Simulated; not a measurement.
## How many bands does the GW gap of CdIn2S4 (Cadmoindite) need?

Wanted: a G0W0 gap for CdIn2S4 (Cadmoindite) that is converged in bands and cutoff, or an estimate of the limit.

Method: G0W0 on LDA, plane waves, PAW.

**1. Starting point**

The structure is cubic, space group Fd-3m (No. 227). The conventional cell has a = 10.797 Å, b = 10.797 Å, c = 10.797 Å, α = 90.00°, β = 90.00°, γ = 90.00°. Nearest to Cd lie 4 S at 2.54 Å. In has 6 S at 2.59 Å nearest. Nearest to S lie 1 Cd at 2.54 Å and 3 In at 2.59 Å. Farther neighbours and most contacts between anions are not listed.

The cell and positions come from the Crystallography Open Database and are kept as given unless a step says otherwise. The default PAW set here is soft_2. Its files were made with PBE.

**2. 174 empty bands, screening to 39 eV**

G0W0 replaces the xc potential by the self-energy, built once from these orbitals. Only a window of levels is corrected, while the sums run over the empty bands that the input names.

Contents of input.yaml:

```yaml
crystal:
  lattice:
    - [0.0, 5.3985, 5.3985]
    - [5.3985, 0.0, 5.3985]
    - [5.3985, 5.3985, 0.0]
  atoms:
    - { symbol: Cd, position: [0.0, 0.0, 0.0] }
    - { symbol: Cd, position: [0.25, 0.25, 0.25] }
    - { symbol: In, position: [0.625, 0.625, 0.625] }
    - { symbol: In, position: [0.125, 0.625, 0.625] }
    - { symbol: In, position: [0.625, 0.625, 0.125] }
    - { symbol: In, position: [0.625, 0.125, 0.625] }
    - { symbol: S, position: [0.386, 0.386, 0.386] }
    - { symbol: S, position: [0.408, 0.864, 0.864] }
    - { symbol: S, position: [0.386, 0.386, 0.842] }
    - { symbol: S, position: [0.864, 0.408, 0.864] }
    - { symbol: S, position: [0.842, 0.386, 0.386] }
    - { symbol: S, position: [0.864, 0.864, 0.864] }
    - { symbol: S, position: [0.386, 0.842, 0.386] }
    - { symbol: S, position: [0.864, 0.864, 0.408] }
kpoints:
  mp_grid: { grid: [2, 2, 2] }
hamiltonian:
  xc: lda
scf:
  occupations: { method: fixed }
gw:
  n_empty_bands: 174
  ecut_chi: 39
  qp_bands: [v4, c4]
  qp_kpoints: band_edges
  screening: { model: contour_deformation }
```

On the command line:

```bash
> dft run input.yaml --threads 3 --pin off --max-ram 92160MiB --backend cuda --events-out ev --progress --plain --runs-dir out --devices 1 --max-vram 13GiB
```

Numbers of over 12 decimals in the logs are rounded to 6 here.

Output:

```text
GPUs: using 1 of 1 available (devices: 1).
Engine: dft, x86_64-unknown-linux-gnu
Pseudopotentials: kind: paw
Pseudopotential: Cd, paw, valence charge 20, recommended cutoff 420 eV (normal), Cd.paw
Pseudopotential: In, paw, valence charge 13, recommended cutoff 420 eV (normal), In.paw
Pseudopotential: S, paw, valence charge 6, recommended cutoff 420 eV (normal), S.paw
Functional definition: SPW92
  exchange = slater_x
  correlation = pw_c
device memory: the entry about to start is reckoned to put 4.6 GiB on a device that reports 48.3 GiB free (of which the cap on the GPU budget leaves the run 13.0 GiB)
GPU FFT provider: cuFFT
GPU libraries: cuBLAS 13.8.2, cuFFT 12.4.0, cuSOLVER 12.3.4
Crystal: 14 atoms, lattice volume = 314.666 Å³
Basis set: ecut = 420 eV, 6183 PW (Γ)
Bands: 84, of which v1, the nominal top of the filled ones, is band 70 counted from 1 (69 counted from 0)
Symmetry: 48 space group operations
Space group: Fd-3m (ITA 227), of the structure as read, at distance tolerance 6.8e-5 Å
k-points: 3 of 8
Non-local potential: Cd, projectors of the file, l = 0: 3, l = 1: 2, l = 2: 2, l = 3: 1
Non-local potential: In, projectors of the file, l = 0: 2, l = 1: 2, l = 2: 2, l = 3: 2
Non-local potential: S, projectors of the file, l = 0: 2, l = 1: 2, l = 2: 2
PAW form: soft (Blöchl's): semilocal exchange-correlation on the pseudo side does not see the compensation charge
PAW frozen core: Cd, regenerated for the run's functional, and the local potential with it (the file was generated under x = pbe(κ = 0.804, μ = 0.219515), c = pbe(β = 0.066725))
PAW frozen core: In, regenerated for the run's functional, and the local potential with it (the file was generated under x = pbe(κ = 0.804, μ = 0.219515), c = pbe(β = 0.066725))
PAW frozen core: S, regenerated for the run's functional, and the local potential with it (the file was generated under x = pbe(κ = 0.804, μ = 0.219515), c = pbe(β = 0.066725))
PAW one-centre angular grid: Cd, 590 points (default); XC on 64 Gauss nodes
PAW one-centre angular grid: In, 590 points (default); XC on 64 Gauss nodes
PAW one-centre angular grid: S, 110 points (default); XC on 64 Gauss nodes
Initial density: superposition of atomic densities (neutral atoms: chi_scale 0, normalization atom), corrected by the library's trained network
Initial wavefunctions: pseudopotential atomic-orbital guess
GPU buffer pool allocated for 157464 grid points (all kernels)
GPU transforms: local potential and band sums: pruned to the plane-wave sphere, on 50×54×54
Functional: x = slater, c = lda
SCF iter   1: F=—  HF=-45028.970420 eV  |F-HF|=—  |Δ(HF+E_count)|=         —  Δρ=8.04e-3  dr2=1.53e-1  ethr=1.77e-3  ⟨swp⟩=5.0  Hψ=776  notcnv=0  defer=33
preconditioner: auto → Resta (q_TF=auto, 2.384 Å⁻¹)  ε∞=4.4  [insulator: Δε(μ)=1.116 eV  Ē_g=12.616 eV  n_scr=64 (ndim 8)  ℏωp=23.3 eV  f_vac=0.047  ε∞_Penn≈4.4]
SCF iter   2: F=—  HF=-45028.926904 eV  |F-HF|=—  |Δ(HF+E_count)|=   4.35e-2  Δρ=3.49e-3  dr2=2.94e-2  ethr=1.09e-4  ⟨swp⟩=2.0  Hψ=403  notcnv=0  defer=32
SCF iter   3: F=—  HF=-45028.917480 eV  |F-HF|=—  |Δ(HF+E_count)|=   9.42e-3  Δρ=7.59e-4  dr2=1.29e-3  ethr=2.10e-5  ⟨swp⟩=2.0  Hψ=398  notcnv=0  defer=33
SCF iter   4: F=—  HF=-45028.917188 eV  |F-HF|=—  |Δ(HF+E_count)|=   2.93e-4  Δρ=2.10e-4  dr2=1.28e-4  ethr=9.20e-7  ⟨swp⟩=2.0  Hψ=361  notcnv=0  defer=30
SCF iter   5: F=—  HF=-45028.917182 eV  |F-HF|=—  |Δ(HF+E_count)|=   5.74e-6  Δρ=3.96e-5  dr2=6.96e-6  ethr=9.13e-8  ⟨swp⟩=2.3  Hψ=362  notcnv=0  defer=23
SCF iter   6: F=—  HF=-45028.917184 eV  |F-HF|=—  |Δ(HF+E_count)|=   2.45e-6  Δρ=9.85e-6  dr2=4.74e-7  ethr=4.97e-9  ⟨swp⟩=2.0  Hψ=294  notcnv=0  defer=23
SCF iter   7: F=-45028.917185 eV  HF=-45028.917185 eV  |F-HF|=7.08e-9  |Δ(HF+E_count)|=   1.82e-7  Δρ=2.87e-6  dr2=3.67e-8  ethr=7.14e-11  ⟨swp⟩=12.7  Hψ=1110  notcnv=0
SCF 1 converged in 7 iterations: F = -45028.917185 eV  dr2 = 3.67e-8
  greatest PAW one-centre occupation: 1.000 electrons in one spin orbital (limit 2), on the Cd atom at site 1 (counted from 0), in its partial waves of l = 0
device memory: the entry about to start is reckoned to put 5.6 GiB (of the 5.7 GiB reckoned in all, the device holds 0.1 GiB already) on a device that reports 46.6 GiB free (of which the cap on the GPU budget leaves the run 12.9 GiB)
NSCF: frozen V_eff on 3 k-points
the band table was solved once the SCF had ended and its energy, with any forces and stress, was formed, with the checks that follow a solve (968 applications of the Hamiltonian). They found nothing against the state; the energy, forces and stress were not computed again (output.eigenvalues in the input reference)
device memory: the entry about to start is reckoned to put 4.5 GiB on a device that reports 46.2 GiB free (of which the cap on the GPU budget leaves the run 13.0 GiB)
NSCF: frozen V_eff on 3 k-points
G₀W₀ screening: q 1/3
[... further progress lines ...]
device memory: the entry about to start is reckoned to put 1.4 GiB on a device that reports 45.5 GiB free (of which the cap on the GPU budget leaves the run 13.0 GiB)
NSCF: frozen V_eff on 1 k-points
device memory: the entry about to start is reckoned to put 1.4 GiB on a device that reports 45.4 GiB free (of which the cap on the GPU budget leaves the run 13.0 GiB)
NSCF: frozen V_eff on 1 k-points
SCF converged after 7 iterations
Free energy (F): -45028.917185 eV
Harris-Foulkes:  -45028.917185 eV  (|F-HF|=7.08e-9)
Internal energy: -45028.917185 eV  (E = F + TS)
E sigma→0 (E₀):  -45028.917185 eV
Fermi energy:    6.767296 eV
--- Per-component energies (eV) ---
  E_band       = -1185.018105
  E_kinetic    = 2853.018860
  E_local      = -13928.898625  (includes V_loc(G=0)·N_el)
  E_nonlocal   = 1806.991383
  E_hartree    = 5996.392156
  E_xc         = -1972.991320
  E_vxc        = -1547.199558  (∫ρ·V_xc dr)
  E_paw        = -28521.433172  (= ΣΔE_a)
  E_vpaw       = -2361.716815  (= ΣTr[D̂ρ^β])
  E_aug_tail   = 0.000139  (compensation charges beyond the density's cutoff)
  E_ewald      = -11265.893468
  E_core_change = 3.896863  (= ΣΔE_core)
  E_smearing   = -0.000000  (= −TS)
  E_closure    = 0.000000  (closes the sum)
  Σ components = -45028.917185   (vs F -45028.917185, Δ=0.00e0)
--- Band table (eV) ---
  k-point 0: bands = [... 66 lower, 6.5948, 6.7229, 6.7229, 6.7229, 7.9406, 8.7199, 8.7199, 8.7199, ... 10 higher]
  k-point 1: bands = [... 66 lower, 6.4619, 6.4619, 6.7673, 6.7673, 9.7024, 9.8517, 9.8517, 9.8627, ... 10 higher]
  k-point 2: bands = [... 66 lower, 6.4545, 6.4545, 6.6978, 6.6978, 10.1080, 10.1080, 10.3775, 10.3775, ... 10 higher]
--- G₀W₀: contour deformation, 7 samples at zero and on the imaginary axis and 1 off it, 8 q-points, 174 empty bands' worth ---
  eigenvalues of the whole cell's RPA ε∞ on this k-mesh (on a slab, of 1 + 4πα/V) = 12.5907, 12.5907, 12.5907; static W/v taken at q = 0 is 0.079424
  gw.qp_kpoints: band_edges: 3 of 3 stored k-points solved, in 1 pass; an edge of the gap read off the rows below is read off those points alone
  `?` marks the rows in doubt; gw_qp.tsv's column doubts and the gw_qp event give each row's grounds
    ik  band        ε_KS         Σx   Σc(E_QP)       V_xc       Z   E_QP_lin       E_QP  E_QP is
     0    67      6.5948   -19.3614     2.8047   -16.6828  0.7422     6.7204     6.7208  root
     0    68      6.7229   -18.9000     2.7895   -16.2435  0.7418     6.8554     6.8559  root
     0    69      6.7229   -18.9000     2.7895   -16.2435  0.7418     6.8554     6.8559  root
     0    70      6.7229   -18.9000     2.7895   -16.2435  0.7418     6.8554     6.8559  root
     0    71      7.9406   -10.7070    -3.5311   -15.3578  0.7829     9.1251     9.0602  root
     0    72      8.7199    -9.4812    -3.2201   -13.6530  0.7784     9.7055     9.6715  root
     0    73      8.7199    -9.4812    -3.2201   -13.6530  0.7784     9.7055     9.6715  root
     0    74      8.7199    -9.4812    -3.2201   -13.6530  0.7784     9.7055     9.6715  root
     1    67      6.4619   -18.9749     2.8049   -16.3150  0.7441     6.6063     6.6068  root
     1    68      6.4619   -18.9749     2.8049   -16.3150  0.7441     6.6063     6.6068  root
     1    69      6.7673   -19.3045     2.7625   -16.6931  0.7442     6.9178     6.9184  root
     1    70      6.7673   -19.3045     2.7625   -16.6931  0.7442     6.9178     6.9184  root
     1    71      9.7024   -10.1198    -3.6719   -14.9637  0.7706    10.9668    10.8745  root
     1    72      9.8517   -10.0654    -3.5943   -14.7982  0.7690    11.0658    10.9901  root
     1    73      9.8517   -10.0654    -3.5943   -14.7982  0.7690    11.0658    10.9901  root
     1    74      9.8627    -8.4045    -3.7689   -13.1935  0.7762    10.9281    10.8828  root
     2    67      6.4545   -19.0703     2.7739   -16.4351  0.7446     6.5927     6.5932  root
     2    68      6.4545   -19.0703     2.7739   -16.4351  0.7446     6.5927     6.5932  root
     2    69      6.6978   -19.0702     2.7757   -16.4273  0.7426     6.8301     6.8305  root
     2    70      6.6978   -19.0702     2.7757   -16.4273  0.7426     6.8301     6.8305  root
     2    71     10.1080   -10.7336    -3.6156   -15.5137  0.7657    11.3621    11.2725  root
     2    72     10.1080   -10.7336    -3.6156   -15.5137  0.7657    11.3621    11.2725  root
     2    73     10.3775   -10.5267    -3.6780   -15.3882  0.7623    11.6654    11.5611  root ?
     2    74     10.3775   -10.5267    -3.6780   -15.3882  0.7623    11.6654    11.5611  root ?
```

Elapsed: 11 s, on 1 × NVIDIA H100 80GB HBM3 (shared by 6 runs) with 3 threads of AMD EPYC 7R13 (Zen 3), shared host; peak memory 1.2 GiB.

This step gave:

```yaml
bands_summed: 244
rpa_eps_infinity_on_this_mesh_eigenvalues: 12.59, 12.59, 12.59
plane_waves_in_the_screening_matrix: 169
q_points_in_the_mesh: 8
g0w0_gap_on_the_mesh: 2.142 eV
k_of_the_valence_top: 0, 0, -0.5
k_of_the_conduction_bottom: 0, 0, 0
starting_gap_on_the_mesh: 1.173 eV
z_at_the_valence_top: 0.7442
z_at_the_conduction_bottom: 0.7829
least_direct_g0w0_gap_on_the_computed_points: 2.204 eV
```

The gap on the mesh goes from 1.17 eV to 2.14 eV, a correction of +0.97 eV. Between the two edge states, bare exchange in place of the xc potential would open the gap by 7.26 eV, and correlation takes back 6.29 eV.

**3. 492 empty bands, screening to 78 eV**

Bands and screening cutoff are moved together, since each hides the error of the other.

Changes to input.yaml since step 2:

```diff
@@ -27,4 +27,4 @@
 gw:
-  n_empty_bands: 174
-  ecut_chi: 39
+  n_empty_bands: 492
+  ecut_chi: 78
   qp_bands: [v4, c4]
```

Output:

```text
GPUs: using 1 of 1 available (devices: 1).
[...]
GPU FFT provider: cuFFT
GPU libraries: cuBLAS 13.8.2, cuFFT 12.4.0, cuSOLVER 12.3.4
Crystal: 14 atoms, lattice volume = 314.666 Å³
Basis set: ecut = 420 eV, 6183 PW (Γ)
Bands: 84, of which v1, the nominal top of the filled ones, is band 70 counted from 1 (69 counted from 0)
Symmetry: 48 space group operations
[...]
k-points: 3 of 8
[...]
GPU buffer pool allocated for 157464 grid points (all kernels)
[...]
SCF iter   1: F=—  HF=-45028.970420 eV  |F-HF|=—  |Δ(HF+E_count)|=         —  Δρ=8.04e-3  dr2=1.53e-1  ethr=1.77e-3  ⟨swp⟩=5.0  Hψ=776  notcnv=0  defer=33
[...]
SCF iter   7: F=-45028.917185 eV  HF=-45028.917185 eV  |F-HF|=7.08e-9  |Δ(HF+E_count)|=   1.82e-7  Δρ=2.87e-6  dr2=3.67e-8  ethr=7.14e-11  ⟨swp⟩=12.7  Hψ=1110  notcnv=0
SCF 1 converged in 7 iterations: F = -45028.917185 eV  dr2 = 3.67e-8
[...]
NSCF: frozen V_eff on 3 k-points
[...]
G₀W₀ screening: q 1/3
[... further progress lines ...]
[...]
SCF converged after 7 iterations
Free energy (F): -45028.917185 eV
[...]
Internal energy: -45028.917185 eV  (E = F + TS)
E sigma→0 (E₀):  -45028.917185 eV
Fermi energy:    6.767296 eV
[...]
--- Band table (eV) ---
  k-point 0: bands = [... 66 lower, 6.5948, 6.7229, 6.7229, 6.7229, 7.9406, 8.7199, 8.7199, 8.7199, ... 10 higher]
  k-point 1: bands = [... 66 lower, 6.4619, 6.4619, 6.7673, 6.7673, 9.7024, 9.8517, 9.8517, 9.8627, ... 10 higher]
  k-point 2: bands = [... 66 lower, 6.4545, 6.4545, 6.6978, 6.6978, 10.1080, 10.1080, 10.3775, 10.3775, ... 10 higher]
[...]
bands read: the sum over 562 bands ends inside a degenerate multiplet in 1 slot, whose members it reads at an even weight; the widest, k=0: bands 562 to 564 (counted from 1) at 1/3 each
[...]
0    67      6.5948   -19.3614     2.4774   -16.6828  0.7354     6.3925     6.3936  root
     0    68      6.7229   -18.9000     2.4538   -16.2435  0.7349     6.5191     6.5202  root
     0    69      6.7229   -18.9000     2.4538   -16.2435  0.7349     6.5191     6.5202  root
     0    70      6.7229   -18.9000     2.4538   -16.2435  0.7349     6.5191     6.5202  root
     0    71      7.9406   -10.7070    -3.9010   -15.3578  0.7774     8.7071     8.6904  root
     0    72      8.7199    -9.4812    -3.5848   -13.6530  0.7748     9.3161     9.3068  root
     0    73      8.7199    -9.4812    -3.5848   -13.6530  0.7748     9.3161     9.3068  root
     0    74      8.7199    -9.4812    -3.5848   -13.6530  0.7748     9.3161     9.3068  root
[...]
2    71     10.1080   -10.7336    -4.0239   -15.5137  0.7604    10.8837    10.8643  root
     2    72     10.1080   -10.7336    -4.0239   -15.5137  0.7604    10.8837    10.8643  root
     2    73     10.3775   -10.5267    -4.0923   -15.3882  0.7571    11.1676    11.1467  root
     2    74     10.3775   -10.5267    -4.0923   -15.3882  0.7571    11.1676    11.1467  root
```

It took 13 s on 1 × NVIDIA H100 80GB HBM3 (shared by 6 runs) with 3 threads; peak memory 1.6 GiB.

This step gave:

```yaml
bands_summed: 562
rpa_eps_infinity_on_this_mesh_eigenvalues: 12.41, 12.41, 12.41
plane_waves_in_the_screening_matrix: 531
q_points_in_the_mesh: 8
g0w0_gap_on_the_mesh: 2.108 eV
k_of_the_valence_top: 0, 0, -0.5
k_of_the_conduction_bottom: 0, 0, 0
starting_gap_on_the_mesh: 1.173 eV
z_at_the_valence_top: 0.7372
z_at_the_conduction_bottom: 0.7774
least_direct_g0w0_gap_on_the_computed_points: 2.170 eV
```

Against the run with 2×2×2 mesh, 174 empty bands, screening to 39 eV, the gap moves by −0.03 eV.

**4. 1059 empty bands, screening to 130 eV**

Changes to input.yaml since step 3:

```diff
@@ -27,4 +27,4 @@
 gw:
-  n_empty_bands: 492
-  ecut_chi: 78
+  n_empty_bands: 1059
+  ecut_chi: 130.0
   qp_bands: [v4, c4]
```

Output:

```text
GPUs: using 1 of 1 available (devices: 1).
[...]
GPU FFT provider: cuFFT
GPU libraries: cuBLAS 13.8.2, cuFFT 12.4.0, cuSOLVER 12.3.4
Crystal: 14 atoms, lattice volume = 314.666 Å³
Basis set: ecut = 420 eV, 6183 PW (Γ)
Bands: 84, of which v1, the nominal top of the filled ones, is band 70 counted from 1 (69 counted from 0)
Symmetry: 48 space group operations
[...]
k-points: 3 of 8
[...]
0    74      8.7199    -9.4812    -3.7724   -13.6530  0.7728     9.1231     9.1192  root
[...]
2    71     10.1080   -10.7336    -4.2593   -15.5137  0.7578    10.6367    10.6288  root
     2    72     10.1080   -10.7336    -4.2593   -15.5137  0.7578    10.6367    10.6288  root
     2    73     10.3775   -10.5267    -4.3289   -15.3882  0.7544    10.9187    10.9100  root
     2    74     10.3775   -10.5267    -4.3289   -15.3882  0.7544    10.9187    10.9100  root
[key lines of the parts left out:]
SCF converged after 7 iterations
Free energy (F): -45028.917185 eV
Fermi energy:    6.767296 eV
```

The job ended after 35 s (1 × NVIDIA H100 80GB HBM3 (shared by 6 runs) with 3 threads; peak memory 2.3 GiB; 41 s of CPU time).

Numbers from this step:

| Item | Value |
| --- | --- |
| bands summed | 1129 |
| RPA ε∞ on this mesh (eigenvalues) | 12.37, 12.37, 12.37 |
| plane waves in the screening matrix | 1067 |
| G0W0 gap on the mesh | 2.127 eV |
| k of the valence top | 0, 0, -0.5 |
| k of the conduction bottom | 0, 0, 0 |
| starting gap on the mesh | 1.173 eV |
| least direct G0W0 gap on the computed points | 2.187 eV |

Against the run with 2×2×2 mesh, 492 empty bands, screening to 78 eV, the gap moves by +0.019 eV.

(Part 1 of 2 ends here.)

[Paths, hosts, dates, memory and timing lines, banners, echoed tables and standing remarks are left out of the program output.]

[Logs are printed without paths, hosts, clocks, repeated set-up lines and the standing remarks that a program may print on its own settings, such as how far it seeks lower states.]

[Runs of the session that timed out or met a known fault of the program may be left out.]

[Cells called generated may have been cut or substituted from an entry of the Crystallography Open Database or the Materials Project.]

[Hosts, paths, dates, database ids (printed as entryN), source tags and the programs' standing remarks are cut or masked in the printed files.]
